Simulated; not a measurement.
# Al2O3 (R-3c): Ba_Al, q = +1, part 2 of 2

Aim: the structure, spin and electronic states of Ba_Al in Al2O3 (R-3c) with charge +1. The model is a cell of 80 host atoms with 1 Al taken out and 1 Ba put in.

Plane-wave PAW DFT, PBEsol; relaxation and single points of a defect supercell at fixed charge in a uniform background.

So far: The structure; Relaxation, PBEsol.

## 2. Relaxation, PBEsol (continued)

Level of this step: plane-wave PAW DFT, PBEsol; relaxation of all atoms of a defect supercell at fixed charge in a uniform background; PAW set soft_1.

Relaxation path:

```tsv
step	energy less that of the first step (eV)	largest force component (eV/Å)
1	0.0000	9.2361
2	-7.9412	5.0396
3	-11.2127	1.8321
4	-12.1951	0.5019
5	-12.3815	0.2342
6	-12.3796	0.2069
7	-12.3936	0.0231
8	-12.3939	0.0055
```

Relaxation step 6 was tried and not accepted.

The atoms that moved most (Å, from the sites as typed, ahead of the random displacement, the mean shift of all atoms taken out):

```tsv
atom	dx	dy	dz	length
Ba2	0.000	0.000	0.559	0.559
O20	-0.262	-0.441	0.009	0.513
O49	0.513	-0.006	0.009	0.513
O26	-0.251	0.447	0.009	0.513
O47	-0.011	0.114	-0.093	0.147
O18	0.104	-0.048	-0.093	0.147
O25	-0.093	-0.066	-0.092	0.147
Al41	0.099	0.074	0.052	0.134
```

The largest force component ends at 0.0055 eV/Å, within the tolerance of 0.02 eV/Å. The energy fell by 12.39 eV, counted from the randomly displaced start.

Neighbours of Ba2 at the end:

```tsv
atom	distance (Å)
O49	2.192
O26	2.192
O20	2.192
O25	2.516
O18	2.516
O47	2.516
O57	2.854
O65	2.854
O38	2.854
```

## 3. Levels and charges at this geometry

The relaxed structure is kept and the sampling changed to a 2×2×2 shifted mesh. This run also reports how far each state near the gap is spread, and the spin density at the nuclei.

The sampling is now a 2×2×2 shifted mesh.

qp1_M2.point/input.yaml

```yaml
crystal:
  checkpoint: "../qp1_M2.relax.run"
  host: checkpoint
total_charge: 1
basis:
  ecutwfc: 420
  xc_grid: 2
hamiltonian:
  xc: pbesol
  pseudopotentials: { kind: paw, paw: { folder: soft_1 }, xc_functional: pbe }
kpoints:
  mp_grid: { grid: [2, 2, 2], shift: [0.5, 0.5, 0.5] }
magnetization:
  spin_polarized: true
  initial_magnetization: 2
  spin_locking: { lock_magnetization: hard }
scf:
  occupations: { method: fermi_dirac, width: 0.01 }
  max_iter: 100
output:
  forces: true
  eigenvalues: true
  charged_corrections:
    epsilon: [3.29, 3.29, 3.26]
    static_epsilon: [9.66, 9.66, 11.75]
    defect_position: [0.426023, 0.426023, 0.426023]
  eigenstates: { localisation: true }
  populations: true
  efg: {}
  band_densities: [{ bands: [v1, v1] }, { bands: [c1, c1] }]
  write_density: true
  write_potential: true
  volumetric_format: npy
checkpoint:
  read: "../qp1_M2.relax.run"
  write: "../qp1_M2.point.run"
  compress: false
  write_wavefunctions: false
  write_every: 100000
```

Run with:

```console
> dft run input.yaml --threads 4 --pin off --max-ram 7536MiB --backend cpu --events-out ev --progress --plain --runs-dir out
```

Numbers of over 12 decimals in the logs are rounded to 6 here.

Output:

```text
[...]
crystal.checkpoint: the structure is that of <dir>, a `relax` run, at its step 8: its result, under pbesol at a charge of 1 e; 80 atoms read, 0 with a starting moment; crystal.structure_sha256 for this input is
Ba: output.efg is read without spin–orbit coupling, which moves field gradients at and beside such atoms by some per cent and up to a factor of two; PAW files take it under magnetization.noncollinear and magnetization.spin_orbit
[...]
Crystal: 80 atoms, lattice volume = 684.717 Å³
Basis set: ecut = 420 eV, 13355 PW (Γ), exchange–correlation on 144×144×144 points (8 copies of the dense FFT grid, shifted against one another)
Bands: 276, of which v1, the nominal top of the filled ones, is band 195 counted from 1 (194 counted from 0)
Symmetry: 1 space group operations
[...]
k-points: 4 of 8 (time reversal used)
[...]
Stability of the state it starts from, as read at its close in the collinear treatment: not read negative (Ritz values of 1 − χ₀K, real part plus size of imaginary part, from 1.0 to 1.2, by its mixing steps under no symmetry); [...]
Starting moments: Σ|m| = 2 μB on 80 of 80 sites; this step starts from the density that it was given
[...]
iter 1 solved again at ethr=8.53e-6 eV; its pass at ethr=3.10e-3 eV (dr2=3.33e-2 eV) is discarded
[...]
SCF iter   9: F=-49169.751627 eV  HF=-49169.751627 eV  |F-HF|=2.01e-8  |Δ(HF+E_count)|=   4.79e-9  Δρ=1.47e-6 (↑7.51e-7 ↓1.47e-6)  dr2=2.79e-8  dr2_m=1.87e-9  M=2.000 μB ∫|m|=2.122 μB  ethr=2.56e-11  ⟨swp⟩=7.4  Hψ=10453  notcnv=0
SCF 1 converged in 9 iterations: F = -49169.751627 eV  dr2 = 2.79e-8
[...]
SCF converged after 9 iterations
[...]
Magnetization: 2.0000 μB (196.0000 up, 194.0000 down)
Absolute magnetization: 2.1227 μB (∫|ρ↑−ρ↓|, with the PAW one-centre terms)
[...]
Per-site moments (μB) at R_I (Å): [(-0.000654915, 0.778140), (0.152279, 0.904203), (-9.516832067748068e-6, 0.766649), [... 77 left out ...]
Free energy (F): -49169.751627 eV
[...]
Internal energy: -49169.751627 eV  (E = F + TS)
E sigma→0 (E₀):  -49169.751627 eV
Fermi energy:    8.504380 (↑ 11.352146, ↓ 8.430407) eV
[...]
--- Forces (eV/Å), atoms counted from 1 ---
  atom   1  Al     0.00092985     0.00004722    -0.01038947
  atom   2  Ba    -0.00317369     0.00053132    -0.00243566
  [... 15 atoms left out ...]
  atom  18  O     -0.03582284     0.02320302    -0.01705243
  [... 1 atom left out ...]
  atom  20  O      0.14199979     0.14313025    -0.01584647
  [... 4 atoms left out ...]
  atom  25  O      0.03802648     0.02020945    -0.01915232
  atom  26  O      0.05495834    -0.19322479    -0.01476051
  [... 6 atoms left out ...]
  atom  33  Al    -0.07433130    -0.06251989     0.07328331
  [... 13 atoms left out ...]
  atom  47  O     -0.00284740    -0.04282764    -0.01665008
  [... 1 atom left out ...]
  atom  49  O     -0.19350953     0.05068236    -0.01505585
  [... 13 atoms left out ...]
  atom  63  Al    -0.01871630     0.09561975     0.07007132
  [... 17 atoms left out ...]
  max |Σ_I F_I| component: 1.48e-4 eV/Å
--- PAW observables at the nuclei: V_zz in 10²¹ V/m², potentials from the cell's mean, atoms counted from 1 ---
  atom   1  Al V_zz =    +0.466608   η = 0.0010   by run symmetry: allowed
            electrostatic potential = -1232.320825 V   contact ρ = 10081.472615 e/Å³   contact ρ_s (e/Å³): all electrons -0.031153, valence -0.031605
  atom   2  Ba V_zz =   -29.784735   η = 0.0005   by run symmetry: allowed
[...]
atom  18  O  V_zz =    -3.210027   η = 0.9868   by run symmetry: allowed
[...]
atom  20  O  V_zz =    -3.860235   η = 0.9819   by run symmetry: allowed
[...]
atom  25  O  V_zz =    -3.210078   η = 0.9877   by run symmetry: allowed
[...]
atom  26  O  V_zz =    -3.859780   η = 0.9805   by run symmetry: allowed
[...]
atom  33  Al V_zz =    +0.985271   η = 0.6046   by run symmetry: allowed
[...]
atom  47  O  V_zz =    -3.208523   η = 0.9875   by run symmetry: allowed
[...]
atom  49  O  V_zz =    -3.862499   η = 0.9833   by run symmetry: allowed
[...]
atom  63  Al V_zz =    +0.983474   η = 0.6057   by run symmetry: allowed
[...]
F Makov-Payne    = n/a  (the rows are of the electrons' constant alone; dft place-levels tells what screens the charge)
[...]
--- Band table (eV; the first three rows and the last of 8) ---
[...]
[... further k-points left out ...]
--- Löwdin populations: 80 sites ---
  site symbol       q [e]    m [muB]
     0     Al      1.7885    -0.0034
     1     Ba      7.6856     0.2073
  [... 15 atoms left out ...]
    17      O      6.8017     0.0871
  [... 1 atom left out ...]
    19      O      6.7357     0.3314
  [... 4 atoms left out ...]
    24      O      6.8017     0.0871
    25      O      6.7357     0.3314
  [... 6 atoms left out ...]
    32     Al      1.7802    -0.0069
  [... 13 atoms left out ...]
    46      O      6.8017     0.0872
  [... 1 atom left out ...]
    48      O      6.7355     0.3317
  [... 13 atoms left out ...]
    62     Al      1.7803    -0.0069
  [... 17 atoms left out ...]
  spilling = 0.008360 (of n_electrons = 390.000000)
--- Band densities, each state counted as filled ---
  window                                       electrons  max residual (eV)  cut levels
  bands: [v1, v1]                    1.000000 + 1.000000             2.1e-4           0
  bands: [c1, c1]                    1.000000 + 1.000000             2.2e-4           0
```

Wall time 2.5 min (4 threads of Arm Neoverse V2, shared host); peak memory 4 GiB.

The column dr2 measures how far the density is from self-consistency, as an energy; F and HF (Harris–Foulkes) agree once it is small.

Under PBEsol at a 2×2×2 shifted mesh the largest force component on this structure is 0.19 eV/Å, so it isn't at rest in these settings.

From eigenstates.tsv, first k-point; energies on the run's zero. The participation number counts the atoms that a state is spread over, of 80; bands count from 0.

```tsv
spin	band	energy (eV)	occupation	participation	largest share on	share
down	188	7.722	1.00	24.2	O20	0.09
down	189	7.732	1.00	37.8	O35	0.05
down	190	7.762	1.00	41.7	O66	0.05
down	191	7.908	1.00	35.4	O18	0.06
down	192	7.927	1.00	22.7	O25	0.10
down	193	8.117	1.00	9.4	O18	0.18
down	194	8.928	0.00	10.3	O26	0.16
down	195	8.933	0.00	10.3	O49	0.16
down	196	14.361	0.00	77.4	O38	0.02
down	197	15.782	0.00	73.4	Ba2	0.03
down	198	16.312	0.00	27.7	Ba2	0.15
up	190	7.716	1.00	33.8	O66	0.06
up	191	7.808	1.00	37.8	O18	0.05
up	192	7.845	1.00	39.1	O6	0.05
up	193	7.984	1.00	10.5	O18	0.17
up	194	8.355	1.00	13.7	O26	0.12
up	195	8.357	1.00	14.2	O49	0.12
up	196	14.341	0.00	77.5	O38	0.02
up	197	15.755	0.00	71.6	Ba2	0.03
up	198	16.267	0.00	26.0	Ba2	0.16
up	199	16.285	0.00	12.4	Ba2	0.25
up	200	16.324	0.00	12.1	Ba2	0.25
```

Under PBEsol at the first k-point of a 2×2×2 shifted mesh, the highest filled state is spin up, spread over 14 of 80 atoms, and the lowest empty one, 0.57 eV above it, is spin down, spread over 10 of 80 atoms.

Valence electrons by atom (Löwdin), nearest atoms first, with the excess over far atoms of the same element, which can also hold differences between inequivalent host sites (the log counts sites from 0):

```tsv
atom	distance from the centre (Å)	electrons	excess
Ba2	0.56	7.686	-
O47	2.10	6.802	0.032
O25	2.10	6.802	0.032
O18	2.11	6.802	0.032
O26	2.33	6.736	-0.034
O20	2.34	6.736	-0.034
O49	2.34	6.736	-0.034
Al1	2.57	1.788	0.054
```

The largest moments in the atoms' spheres: O49 0.28, O20 0.28, O26 0.28, Ba2 0.15, O80 0.12, O76 0.12 μB.

Isotropic hyperfine couplings from the contact spin densities (Fermi contact term with core polarisation, no dipolar part), the largest:

```tsv
atom	isotope	distance from the centre (Å)	contact spin density (e/Å³)	A (MHz)
Ba2	137Ba	0.56	-0.585	-21.7
O80	17O	4.27	0.167	-7.5
O76	17O	4.26	0.167	-7.5
O79	17O	4.26	0.167	-7.5
O49	17O	2.34	0.151	-6.8
O20	17O	2.34	0.151	-6.8
O26	17O	2.33	0.151	-6.8
Al34	27Al	3.58	-0.0502	-4.3
Al54	27Al	3.59	-0.0502	-4.3
Al64	27Al	3.58	-0.0501	-4.3
```

Spin density in the ac plane at fractional y = 0.426, through the centre, with atoms of Ba and O and Al within 0.45 Å of it.

Values in e/Å³, 13 rows by 16 columns, each cell a mean:
```
0.00 0.00 0.00 0.00 0.00 0.00 0.00 0.00 0.00 0.00 0.00 0.00 0.00 0.00 0.00 0.00
0.00 0.00 0.00 0.00 0.00 0.00 0.00 0.00 0.00 0.00 0.00 0.00 0.00 0.00 0.00 0.00
0.00 0.00 0.02 0.02 0.00 0.00 0.00 0.00 0.00 0.00 0.00 0.00 0.00 0.00 0.00 0.00
0.00 0.00 0.02 0.09 0.04 0.00 0.00 0.00 0.00 0.00 0.00 0.00 0.00 0.00 0.00 0.00
0.00 0.00 0.00 0.01 0.16 0.05 0.00 0.00 0.00 0.00 0.00 0.00 0.00 0.00 0.00 0.00
0.00 0.00 0.00 0.00 0.00 0.00 0.02 0.02 0.00 0.00 0.00 0.00 0.00 0.00 0.00 0.00
0.00 0.00 0.00 0.00 0.00 0.01 0.04 0.03 0.01 0.00 0.00 0.00 0.00 0.00 0.00 0.00
0.00 0.00 0.00 0.00 0.00 0.00 0.00 0.02 0.06 0.02 0.00 0.00 0.00 0.00 0.00 0.00
0.00 0.00 0.00 0.00 0.00 0.00 0.00 0.00 0.04 0.03 0.00 0.00 0.00 0.00 0.00 0.00
0.00 0.00 0.00 0.00 0.00 0.00 0.00 0.01 0.02 0.00 0.00 0.00 0.00 0.00 0.00 0.00
0.00 0.00 0.00 0.00 0.00 0.00 0.00 0.01 0.03 0.00 0.00 0.00 0.00 0.00 0.00 0.00
0.00 0.00 0.00 0.00 0.00 0.00 0.00 0.00 0.02 0.01 0.00 0.00 0.00 0.00 0.00 0.00
0.00 0.00 0.00 0.00 0.00 0.00 0.00 0.00 0.00 0.00 0.00 0.00 0.00 0.00 0.00 0.00
```
Columns run along a (10.3 Å), rows up along c (10.3 Å). Atoms in or near the plane, at fractional coordinates: Ba at (0.45, 0.45), O at (0.03, 0.22), O at (0.28, 0.13), Al at (0.42, 0.93), O at (0.02, 0.72), O at (0.22, 0.68), Al at (0.93, 0.43), O at (0.53, 0.21), O at (0.77, 0.13), Al at (0.92, 0.93), O at (0.52, 0.71), O at (0.78, 0.62).

Electrostatic potential energy in the ac plane at fractional y = 0.426, through the centre, with atoms of Ba and O and Al within 0.45 Å of it. With pseudopotentials it is smooth inside the atoms' cores, unlike the true potential.

Values in eV, 13 rows by 16 columns, each cell a mean:
```
  7  13  13  11   9  -1   9   3   6  13  13  11   9  -2   9   2
 -2  11  12   7   5   6   0   1  -2  11  12   8   5   6   0   2
  6  11  11   5  -2   3   9   5   6  11  12   6  -3   3   9   2
-15   9   9 -18 -11   6  10 -10 -13   9  12   9  -3   3   9  -9
 -2   5  10   4 -11   6  10   8  -8   3   9   8 -21 -11  11  11
 14  12  10  11   9  -1 -10  -1  10  11  10  11   6  -4   8  13
 11  14  13  12  11  -3 -25 -25 -11   9  12  12  10  -2   1   1
  0  12  13   9   9   8 -11 -25 -25  -1  11   9   8   3   4   8
  0  10  12   5  -1   6   9   1  -7   3   9   7   2   6   4  -1
 -2  11  13  10   0  -1   9   2   4  11  12  10   1  -1   8  -4
-19   1  11   7 -17  -1  11  -1 -23   1  12   5 -17  -1  10   3
 12   9   9  11  -5 -12  11  14   7   6   9  11  -6 -11  11  13
 13  13  12  11   9   0   0   8  13  13  12  11   9   0   1   9
```
Columns run along a (10.3 Å; values clipped at the 3rd and 97th percentile), rows up along c (10.3 Å). Atoms in or near the plane, at fractional coordinates: Ba at (0.45, 0.45), O at (0.03, 0.22), O at (0.28, 0.13), Al at (0.42, 0.93), O at (0.02, 0.72), O at (0.22, 0.68), Al at (0.93, 0.43), O at (0.53, 0.21), O at (0.77, 0.13), Al at (0.92, 0.93), O at (0.52, 0.71), O at (0.78, 0.62).

Valence density in the ac plane at fractional y = 0.426, through the centre, with atoms of Ba and O and Al within 0.45 Å of it. It is the smooth field of the valence electrons, not physical close to the nuclei.

Ten even steps from '_' (0.0 e/Å³) to '@' (4.4 e/Å³), each cell a mean:
```
__________________________________________________________
____________......________________________....____________
______________......______________________......__________
____________________________________________....__________
______________________________________________________....
::..______::--::________..::::..______________________::--
##--..____--####--______..==##++..________::::..______::**
**++::____..++%%++..______::**##==..____..--**++::______--
..::..______..----..________..----..______::##@@++..______
________________......______________________::++++::______
____________________..::::..__________________......______
____________________::::::::::..__________________________
____________________..::....::::..________________________
____________....______::::....::..______......____________
____________......______..::::::::________......__________
__________________________........__________....__________
______________________________________________________....
--..____________________..::::..______________________::--
%%==..______..::::..____..--##++::______..::::..______..++
****--______::++##==..____::**@@++..____..==##++::______::
..::::..____..==%%%%::______..====::______::##@@==..______
______________..--++--..________....________::====..______
__________________......______________________......______
__________________________________________________________
```
Columns run along a (10.3 Å), rows up along c (10.3 Å). Atoms in or near the plane, at fractional coordinates: Ba at (0.45, 0.45), O at (0.03, 0.22), O at (0.28, 0.13), Al at (0.42, 0.93), O at (0.02, 0.72), O at (0.22, 0.68), Al at (0.93, 0.43), O at (0.53, 0.21), O at (0.77, 0.13), Al at (0.92, 0.93), O at (0.52, 0.71), O at (0.78, 0.62).

From the caveats of place-levels on the PBEsol run of this state at a 2×2×2 shifted mesh, each cut to its opening words:

- charge +1 (2 μB): it parts from the run at its places by a charge that spreads by about 1.9 Å along one vector (1.4 Å or more is wide), by its potential at epsilon [3.29, 3.29, [...]
- charge +1 (2 μB): its alignment with the host at atomic sites is doubtful: the mean over the far sites moves by -0.1047 eV from their farther parts to their nearer, more than [...]
- charge +1 (2 μB): its displacements don't fall off away from the defect: farther atoms stand 0.026 Å off the host's places

## 4. What came out

```
charge                                                                 : +1
total moment                                                           : 2.00 μB, locked in the input
energy gained in the first finished relaxation of this state as set up : 12.39 eV, from the randomly displaced start
largest displacement from the ideal sites                              : 0.56 Å
neighbours of Ba2                                                      : O 2.19, O 2.19, O 2.19, O 2.52, O 2.52, O 2.52 Å
correction by place-levels, image charge and alignment (PBEsol)        : 0.57 eV
move of Ba2 off its site                                               : 0.56 Å
highest filled state at the first k-point                              : spin up, spread over 14 of 80 atoms
lowest empty state at the first k-point                                : 0.57 eV above it, spin down, spread over 10 of 80 atoms
largest moment in an atom's sphere                                     : 0.28 μB on O49; 2 others come within a tenth of that
```

What this shows: At charge +1 the cell relaxes by 12.39 eV from its start (a figure that depends in part on that start) in its first finished relaxation; after the last one (PBEsol) atoms stand up to 0.56 Å from the ideal sites; at the first k-point the highest filled state is spread over 14 of 80 atoms and the lowest empty one lies 0.57 eV above it. place-levels (PBEsol) holds charge +1 at 2 μB (lowest) and 0 μB (0.16 eV over the lowest), and puts (+1/0) at 0.73 eV above the valence top, with a gap of 6.04 eV. The energy fell by 12.394 eV from the randomly displaced start; against the sites as typed, Ba2 ends farthest off, by 0.56 Å, once the mean shift is taken out. Against a neutral run at the same places, place-levels reads the difference in charge as wide (1.85 Å where it is widest against the cell, wide from 1.36 Å); the carrier so read can be that of either run. Limits: PBEsol makes the gap too small and tends to spread out bound carriers; spin–orbit coupling, which can matter with heavy atoms, is left out; force components of up to 0.19 eV/Å remain in a run at the final settings.

[Logs are printed without paths, hosts, clocks, repeated set-up lines and the standing remarks that a program may print on its own settings, such as how far it seeks lower states.]

[Hosts, paths, dates, database ids (printed as entryN), source tags and the programs' standing remarks are cut or masked in the printed files.]

[A defect's name tells the site on which it was built; relaxed atoms can leave that site.]

[For some hosts the program warned that the k-mesh of the response run may be too coarse for force constants and the static dielectric constant; such warnings are not shown here.]
